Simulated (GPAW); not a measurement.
**Li3OBr (Pm-3m): G0W0 on several meshes in GPAW**

Wanted: mesh dependence and cost of G0W0 for Li3OBr (Pm-3m).

Program: GPAW 26.7.0. Level of theory: LDA and many-body steps on it, plane waves. Results are calculated unless marked as measured.

## Step 1: Set-up

Symmetry: Pm-3m, No. 221, cubic system. Conventional cell: a = 3.949 Å, b = 3.949 Å, c = 3.949 Å, α = 90.00°, β = 90.00°, γ = 90.00°. Li has 2 O at 1.97 Å and 8 Li at 2.79 Å and 4 Br at 2.79 Å nearest. Nearest to Br lie 12 Li at 2.79 Å. O has 6 Li at 1.97 Å nearest. Farther neighbours and most contacts between anions are not listed.

Coordinates:

```cif
data_structure
_symmetry_space_group_name_H-M 'Pm-3m'
_symmetry_Int_Tables_number 221
_cell_length_a 3.9486
_cell_length_b 3.9486
_cell_length_c 3.9486
_cell_angle_alpha 90.000
_cell_angle_beta 90.000
_cell_angle_gamma 90.000
_cell_volume 61.57
loop_
_atom_site_label
_atom_site_type_symbol
_atom_site_symmetry_multiplicity
_atom_site_Wyckoff_symbol
_atom_site_fract_x
_atom_site_fract_y
_atom_site_fract_z
_atom_site_occupancy
Li1 Li 3 d 0.50000 0.00000 0.00000 1
Br1 Br 1 b 0.50000 0.50000 0.50000 1
O1 O 1 a 0.00000 0.00000 0.00000 1
```

The cell and positions are those that the Materials Project relaxed with its own functionals (PBE, PBE+U or r2SCAN), kept fixed.

## Step 2: Empty states on the mesh, 4×4×4 mesh, 405 bands

This step: GPAW 26.7.0; DFT, LDA, plane waves, PAW.

The sums over transitions need many empty states on a uniform mesh; this step solves for them.

File run.py:

```python
import json
import numpy as np
from gpaw.mpi import world
from gpaw import GPAW

calc = GPAW('gs.gpw').fixed_density(kpts={'size': (4, 4, 4), 'gamma': True},
    parallel={'domain': 1, 'band': 1},
    txt='nscf.txt')
calc.diagonalize_full_hamiltonian(nbands=405)
calc.write('full.gpw', mode='all')
res = {}
kpts = calc.get_ibz_k_points()
res['kpts'] = kpts
res['eigenvalues'] = [calc.get_eigenvalues(kpt=k) for k in range(len(kpts))]
res['n_electrons'] = calc.get_number_of_electrons()

if world.rank == 0:
    with open('result.json', 'w') as f:
        json.dump(res, f, default=lambda x: x.tolist())
```

Started as:

```bash
> mpirun -n 4 gpaw python run.py
```

Numbers of over 12 decimals in the logs are rounded to 6 here.

The program printed:

```text
Diagonalizing LCAO Hamiltonian
Converting LCAO to pw mode
convergence criteria:
- Maximum integral of absolute [eigenst]ate change: 4e-08 eV^2 / valence electron
maximum number of iterations: 100

SCF iterations
|iter     |     time |      energy | eigst |  dens |
|iter:   1|  |             | +0.83 |       |
|iter:   2|  |             | -1.34 |       |
|iter:   3|  |             | -2.97 |       |
|iter:   4|  |             | -4.04 |       |
|iter:   5|  |             | -5.94 |       |
|iter:   6|  |             | -7.41c|       |
SCF steps: 6
  __  _  _
 | _ |_)|_||  |
 |__||  | ||/\| - 26.7.0

Input parameters:
  mode=PW(ecut=600.0),
  convergence={'density': 1e-06, 'bands': -3},
  gpts=array([24, 24, 24]),
  kpts=MonkhorstPack(size=(4, 4, 4), gamma=True),
  maxiter=100,
  nbands=16,
  occupations=Occupations(name='fermi-dirac', width=0.001, fixmagmom=False),
  parallel={'domain': 1, 'band': 1},
  xc=XC(name='LDA')
Matrix size: 2103x2103
# Writing to full.gpw (mode='all')
  [... matrices ...]

timing:  # [seconds]
  Total: 25.600  # ━━━━━━━━━━━━━━━━━━━━━━━━━━━━━━━━━━━━━━━━━━━━━━━━━━━━━━━━━━
```

Wall time 29 s (4 MPI ranks of Arm Neoverse V2, shared host); peak memory 2 GiB.

This step gave:

```
gap                                                           : 4.232 eV
k of the valence top                                          : 0.5, 0.5, 0
k of the conduction bottom                                    : 0.5, 0.5, 0
least direct gap                                              : 4.232 eV
k points computed                                             : 10
lowest point of the top converged band, above the valence top : 190.5615 eV
```

On this mesh the gap is 4.232 eV.

## Step 3: 4×4×4

Now the one-shot GW correction: screening in the RPA, then the self-energy of the levels asked for.

This step: G0W0 on LDA, plane waves, PAW.

File run.py:

```python
import json
import numpy as np
from gpaw.mpi import world
from gpaw.response.g0w0 import G0W0

gw = G0W0('full.gpw',
    filename='gw',
    kpts=[0, 7],
    bands=(6, 10),
    ecut=60,
    nbands=64,
    integrate_gamma='WS',
    ppa=True)
gw.calculate()
res = {mode: {k: v for k, v in r.items() if k != 'sigma_eskwn'}
       for mode, r in gw.all_results.items()}

if world.rank == 0:
    with open('result.json', 'w') as f:
        json.dump(res, f, default=lambda x: x.tolist())
```

Started as:

```bash
> mpirun -n 4 gpaw python run.py
```

The program printed:

```text
Using integrator: PointIntegrator
FrequencyGridDescriptor(from 0.000+0.000j to 0.000+27.211j eV, 2 points)
Nonperiodic BCs:  [False False False]
Using integrator: PointIntegrator
FrequencyGridDescriptor(from 0.000+0.000j to 0.000+27.211j eV, 2 points)
Nonperiodic BCs:  [False False False]
  ___  _ _ _
 |   || | | |
 | | || | | |
 |__ ||_____|
 |___|

BZ k-points: Symmetries present (total): 48

  [... matrices ...]
64 k-points: 4 x 4 x 4 Monkhorst-Pack grid + [1/8,1/8,1/8]
10 k-points in the irreducible part of the Brillouin zone
       k-points in crystal coordinates                weights
   0:     0.00000000    0.00000000    0.00000000          1/64
   1:     0.25000000    0.00000000    0.00000000          6/64
   2:     0.25000000    0.25000000    0.00000000         12/64
   3:     0.25000000    0.25000000    0.25000000          8/64
   4:     0.50000000    0.00000000    0.00000000          3/64
   5:     0.50000000    0.25000000    0.00000000         12/64
   6:     0.50000000    0.25000000    0.25000000         12/64
   7:     0.50000000    0.50000000    0.00000000          3/64
   8:     0.50000000    0.50000000    0.25000000          6/64
   9:     0.50000000    0.50000000    0.50000000          1/64

Distributing spins, k-points and bands (1 x 2 x 4) over 4 processes
Number of blocks: 1

Quasi particle states:
k-points (IBZ indices): [0, 7]
Band range: (6, 10)
  [... matrices ...]
Computational parameters:
Plane wave cut-off: 60 eV
Number of bands: 64
Coulomb cutoff: None
Broadening: 0.1 eV

fxc modes: GW
Kernel: RPA
Using Godby-Needs plasmon-pole approximation:
  Fitting energy: i*E0, E0 = 1.000 Hartree
Summing all q:

Calculating screened Coulomb potential
No Coulomb truncation
FrequencyGridDescriptor(from 0.000+0.000j to 0.000+27.211j eV, 2 points)
Removing empty qpoint cache files...

Calculating chi0 body with:
    Ground state adapter containing:
    Number of spins: 1
    Number of kpoints: 64
    Number of irreducible kpoints: 10
    Number of completely occupied states: 8
    Number of partially occupied states: 8
    Occupied states memory: 1.6875 M / cpu

    Linear response parametrization:
    q_c: [0.0, 0.0, 0.0]
    Number of frequency points: 2
    Planewave cutoff: 60.0
    Number of bands: 64
    Number of planewaves: 81
    Broadening (eta): 1e-06
    comm.size: 4
    kncomm.size: 4
    blockcomm.size: 1

    Memory estimate of potentially large arrays:
        chi0_wGG: 0.200226 M / cpu
Integrating chi0 body.

Symmetries of q_c:
    Direct symmetries (Uq -> q): 48
    Indirect symmetries (TUq -> q): 0
In total 48 allowed symmetries.

  [... matrices ...]
10 groups of equivalent kpoints. 84.375% reduction.

Integral kind: response function
Integrating chi0 head and wings.

Symmetries of q_c:
    Direct symmetries (Uq -> q): 48
    Indirect symmetries (TUq -> q): 0
In total 48 allowed symmetries.

  [... matrices ...]
10 groups of equivalent kpoints. 84.375% reduction.

Integral kind: response function wings

Calculating chi0 body with:
    Ground state adapter containing:
    Number of spins: 1
    Number of kpoints: 64
    Number of irreducible kpoints: 10
    Number of completely occupied states: 8
    Number of partially occupied states: 8
    Occupied states memory: 1.6875 M / cpu

    Linear response parametrization:
[... the further q-points ...]

Results:
f:      Occupation numbers
eps:     KS-eigenvalues [eV]
vxc:     KS vxc [eV]
exx:     Exact exchange [eV]
sigma:   Self-energies [eV]
dsigma:  Self-energy derivatives
Z:       Renormalization factors
qp:      QP-energies [eV]

k-point 0 (0): (0.000, 0.000, 0.000)                GW
band       f     eps     vxc     exx   sigma  dsigma       Z      qp
                                                                   GW
   6   1.000   1.675 -18.736 -23.383   3.820  -0.279   0.782   1.028
   7   1.000   1.675 -18.736 -23.385   3.821  -0.279   0.782   1.028
   8   0.000   6.562 -12.111  -7.303  -3.382  -0.192   0.839   7.758
   9   0.000   8.252  -9.269  -4.571  -3.424  -0.189   0.841   9.324

k-point 1 (7): (0.500, 0.500, 0.000)                GW
band       f     eps     vxc     exx   sigma  dsigma       Z      qp
                                                                   GW
   6   1.000   2.111 -19.511 -24.401   4.074  -0.284   0.779   1.475
   7   1.000   2.111 -19.511 -24.401   4.074  -0.284   0.779   1.475
   8   0.000   6.343  -9.517  -4.730  -3.307  -0.183   0.846   7.594
   9   0.000   8.044 -10.853  -6.024  -3.389  -0.190   0.840   9.254
```

Wall time 15 s (4 MPI ranks); peak memory 1.1 GiB; 61 s of CPU time.

This step gave:

| Quantity | Value |
| --- | --- |
| G0W0 gap on the points computed | 6.119 eV |
| least direct G0W0 gap on the computed points | 6.119 eV |
| Z at the valence top | 0.7785 |
| Z at the conduction bottom | 0.8455 |
| starting gap on the mesh | 4.232 eV |
| k of the valence top | 0.5, 0.5, 0 |
| k of the conduction bottom | 0.5, 0.5, 0 |

The gap on the mesh goes from 4.23 eV to 6.12 eV, a correction of +1.89 eV.

## Step 4: Empty states on the mesh, 6×6×6 mesh, 74 bands

This step: DFT, LDA, plane waves, PAW.

File run.py:

```python
import json
import numpy as np
from gpaw.mpi import world
from gpaw import GPAW

calc = GPAW('gs.gpw').fixed_density(kpts={'size': (6, 6, 6), 'gamma': True},
    nbands=86,
    convergence={'bands': 74},
    txt='nscf.txt')
calc.write('full.gpw', mode='all')
res = {}
kpts = calc.get_ibz_k_points()
res['kpts'] = kpts
res['eigenvalues'] = [calc.get_eigenvalues(kpt=k) for k in range(len(kpts))]
res['n_electrons'] = calc.get_number_of_electrons()

if world.rank == 0:
    with open('result.json', 'w') as f:
        json.dump(res, f, default=lambda x: x.tolist())
```

Started as:

```bash
> mpirun -n 4 gpaw python run.py
```

The program printed:

```text
Diagonalizing LCAO Hamiltonian
Converting LCAO to pw mode
convergence criteria:
- Maximum integral of absolute [eigenst]ate change: 4e-08 eV^2 / valence electron
maximum number of iterations: 100

SCF iterations
|iter     |     time |      energy | eigst |  dens |
|iter:   1|  |             | +4.19 |       |
|iter:   2|  |             | +2.97 |       |
|iter:   3|  |             | +1.86 |       |
[...]
|iter:  11|  |             | -6.15 |       |
|iter:  12|  |             | -6.78 |       |
|iter:  13|  |             | -7.42c|       |
SCF steps: 13
  __  _  _
 | _ |_)|_||  |
 |__||  | ||/\| - 26.7.0

Input parameters:
  mode=PW(ecut=600.0),
  convergence={'bands': 74},
  gpts=array([24, 24, 24]),
  kpts=MonkhorstPack(size=(6, 6, 6), gamma=True),
  maxiter=100,
  nbands=86,
  occupations=Occupations(name='fermi-dirac', width=0.001, fixmagmom=False),
  parallel={},
  xc=XC(name='LDA')
# Writing to full.gpw (mode='all')
  [... matrices ...]

timing:  # [seconds]
  Total: 0.051  # ━━━━━━━━━━━━━━━━━━━━━━━━━━━━━━━━━━━━━━━━━━━━━━━━━━━━━━━━━━━
```

The job ended after 20 s (4 MPI ranks; peak memory 0.78 GiB).

Numbers from this step:

```
gap                                                           : 4.232 eV
k of the valence top                                          : 0.5, 0.5, 0
k of the conduction bottom                                    : 0.5, 0.5, 0
least direct gap                                              : 4.232 eV
k points computed                                             : 20
lowest point of the top converged band, above the valence top : 52.3356 eV
```

On this mesh the gap is 4.232 eV.

## Step 5: 6×6×6

This step: G0W0 on LDA, plane waves, PAW.

File run.py:

```python
import json
import numpy as np
from gpaw.mpi import world
from gpaw.response.g0w0 import G0W0

gw = G0W0('full.gpw',
    filename='gw',
    kpts=[0, 16],
    bands=(6, 10),
    ecut=60,
    nbands=64,
    integrate_gamma='WS',
    ppa=True)
gw.calculate()
res = {mode: {k: v for k, v in r.items() if k != 'sigma_eskwn'}
       for mode, r in gw.all_results.items()}

if world.rank == 0:
    with open('result.json', 'w') as f:
        json.dump(res, f, default=lambda x: x.tolist())
```

Started as:

```bash
> mpirun -n 4 gpaw python run.py
```

The program printed:

```text
Using integrator: PointIntegrator
FrequencyGridDescriptor(from 0.000+0.000j to 0.000+27.211j eV, 2 points)
Nonperiodic BCs:  [False False False]
Using integrator: PointIntegrator
FrequencyGridDescriptor(from 0.000+0.000j to 0.000+27.211j eV, 2 points)
Nonperiodic BCs:  [False False False]
  ___  _ _ _
 |   || | | |
 | | || | | |
 |__ ||_____|
 |___|

BZ k-points: Symmetries present (total): 48

  [... matrices ...]
216 k-points: 6 x 6 x 6 Monkhorst-Pack grid + [1/12,1/12,1/12]
20 k-points in the irreducible part of the Brillouin zone
       k-points in crystal coordinates                weights
   0:     0.00000000    0.00000000    0.00000000          1/216
   1:     0.16666667    0.00000000    0.00000000          6/216
   2:     0.16666667    0.16666667    0.00000000         12/216
[...]
9:     0.33333333    0.33333333    0.33333333          8/216
          ...
  19:     0.50000000    0.50000000    0.50000000          1/216

Distributing spins, k-points and bands (1 x 2 x 4) over 4 processes
Number of blocks: 1

Quasi particle states:
k-points (IBZ indices): [0, 16]
Band range: (6, 10)
  [... matrices ...]
Computational parameters:
Plane wave cut-off: 60 eV
Number of bands: 64
Coulomb cutoff: None
Broadening: 0.1 eV

fxc modes: GW
Kernel: RPA
Using Godby-Needs plasmon-pole approximation:
  Fitting energy: i*E0, E0 = 1.000 Hartree
Summing all q:

Calculating screened Coulomb potential
No Coulomb truncation
FrequencyGridDescriptor(from 0.000+0.000j to 0.000+27.211j eV, 2 points)
Removing empty qpoint cache files...

Calculating chi0 body with:
    Ground state adapter containing:
    Number of spins: 1
    Number of kpoints: 216
    Number of irreducible kpoints: 20
    Number of completely occupied states: 8
[...]
q_c: [1.3877787807814457e-17, 1.3877787807814457e-17, 1.3877787807814457e-17]
    Number of frequency points: 2
    Planewave cutoff: 60.0
    Number of bands: 64
    Number of planewaves: 81
    Broadening (eta): 1e-06
    comm.size: 4
    kncomm.size: 4
    blockcomm.size: 1

    Memory estimate of potentially large arrays:
        chi0_wGG: 0.200226 M / cpu
Integrating chi0 body.

Symmetries of q_c:
    Direct symmetries (Uq -> q): 48
    Indirect symmetries (TUq -> q): 0
In total 48 allowed symmetries.

  [... matrices ...]
20 groups of equivalent kpoints. 90.740741% reduction.

Integral kind: response function
Integrating chi0 head and wings.

Symmetries of q_c:
    Direct symmetries (Uq -> q): 48
    Indirect symmetries (TUq -> q): 0
In total 48 allowed symmetries.

  [... matrices ...]
20 groups of equivalent kpoints. 90.740741% reduction.

Integral kind: response function wings

Calculating chi0 body with:
    Ground state adapter containing:
    Number of spins: 1
    Number of kpoints: 216
    Number of irreducible kpoints: 20
    Number of completely occupied states: 8
    Number of partially occupied states: 8
[... the further q-points ...]

Results:
f:      Occupation numbers
eps:     KS-eigenvalues [eV]
vxc:     KS vxc [eV]
exx:     Exact exchange [eV]
sigma:   Self-energies [eV]
dsigma:  Self-energy derivatives
Z:       Renormalization factors
qp:      QP-energies [eV]

k-point 0 (0): (0.000, 0.000, 0.000)                GW
band       f     eps     vxc     exx   sigma  dsigma       Z      qp
                                                                   GW
   6   1.000   1.675 -18.736 -23.378   3.813  -0.280   0.781   1.027
   7   1.000   1.675 -18.736 -23.379   3.813  -0.280   0.781   1.027
   8   0.000   6.562 -12.111  -7.319  -3.369  -0.191   0.839   7.756
[...]
k-point 1 (16): (0.500, 0.500, 0.000)                GW
band       f     eps     vxc     exx   sigma  dsigma       Z      qp
                                                                   GW
[...]
8   0.000   6.343  -9.517  -4.743  -3.295  -0.182   0.846   7.594
   9   0.000   8.044 -10.853  -6.027  -3.385  -0.190   0.841   9.255
```

Run time: 61 s. Hardware: 4 MPI ranks; peak memory 1.5 GiB.

Numbers from this step:

```yaml
g0w0_gap_on_the_points_computed: 6.122 eV
least_direct_g0w0_gap_on_the_computed_points: 6.122 eV
z_at_the_valence_top: 0.7777
z_at_the_conduction_bottom: 0.8461
starting_gap_on_the_mesh: 4.232 eV
k_of_the_valence_top: 0.5, 0.5, 0
k_of_the_conduction_bottom: 0.5, 0.5, 0
```

Against G0W0 in GPAW (4×4×4 mesh, 64 bands, screening to 60 eV, Godby-Needs plasmon pole), the gap moves by +0.003 eV.

## Step 6: The runs together

Times are wall times on 4 MPI ranks of Arm Neoverse V2, shared host, good to a factor of about two.

```
  run   mesh  bands  screening cutoff (eV)  DFT gap (eV)  gap on the mesh (eV)  direct (eV)  time
4×4×4  4×4×4     64                     60         4.232                 6.119        6.119  15 s
6×6×6  6×6×6     64                     60         4.232                 6.122        6.122  61 s
```

## Step 7: Summary of results

| Item | Value |
| --- | --- |
| 4×4×4 | 6.119 eV |
| 6×6×6 | 6.122 eV |
| known limits | not at the basis limit; no spin-orbit coupling; coarse k mesh |

In words: 6×6×6: +0.003 eV against 4×4×4. Bands and cutoff are finite, so the gap is not at the basis limit. The miss can reach some tenths of an eV and take either sign; the mesh is an error of its own. These stock PAW sets were not made for GW; the filled d or f shell of Br lies in the frozen core, which bears on start and correction. In the G0W0 runs levels were corrected at 2 k points alone, so a gap called «on the mesh» is the least over those, and an edge elsewhere would be missed. The 4×4×4 mesh is coarse for this cell, which bears on the long-range parts of exchange and screening. The many-body steps are scalar-relativistic: spin-orbit coupling is not in them.

[Paths, hosts, dates, memory and timing lines, banners, echoed tables and standing remarks are left out of the program output.]

[Logs are printed without paths, hosts, clocks, repeated set-up lines and the standing remarks that a program may print on its own settings, such as how far it seeks lower states.]

[Runs of the session that timed out or met a known fault of the program may be left out.]

[Hosts, paths, dates, database ids (printed as entryN), source tags and the programs' standing remarks are cut or masked in the printed files.]
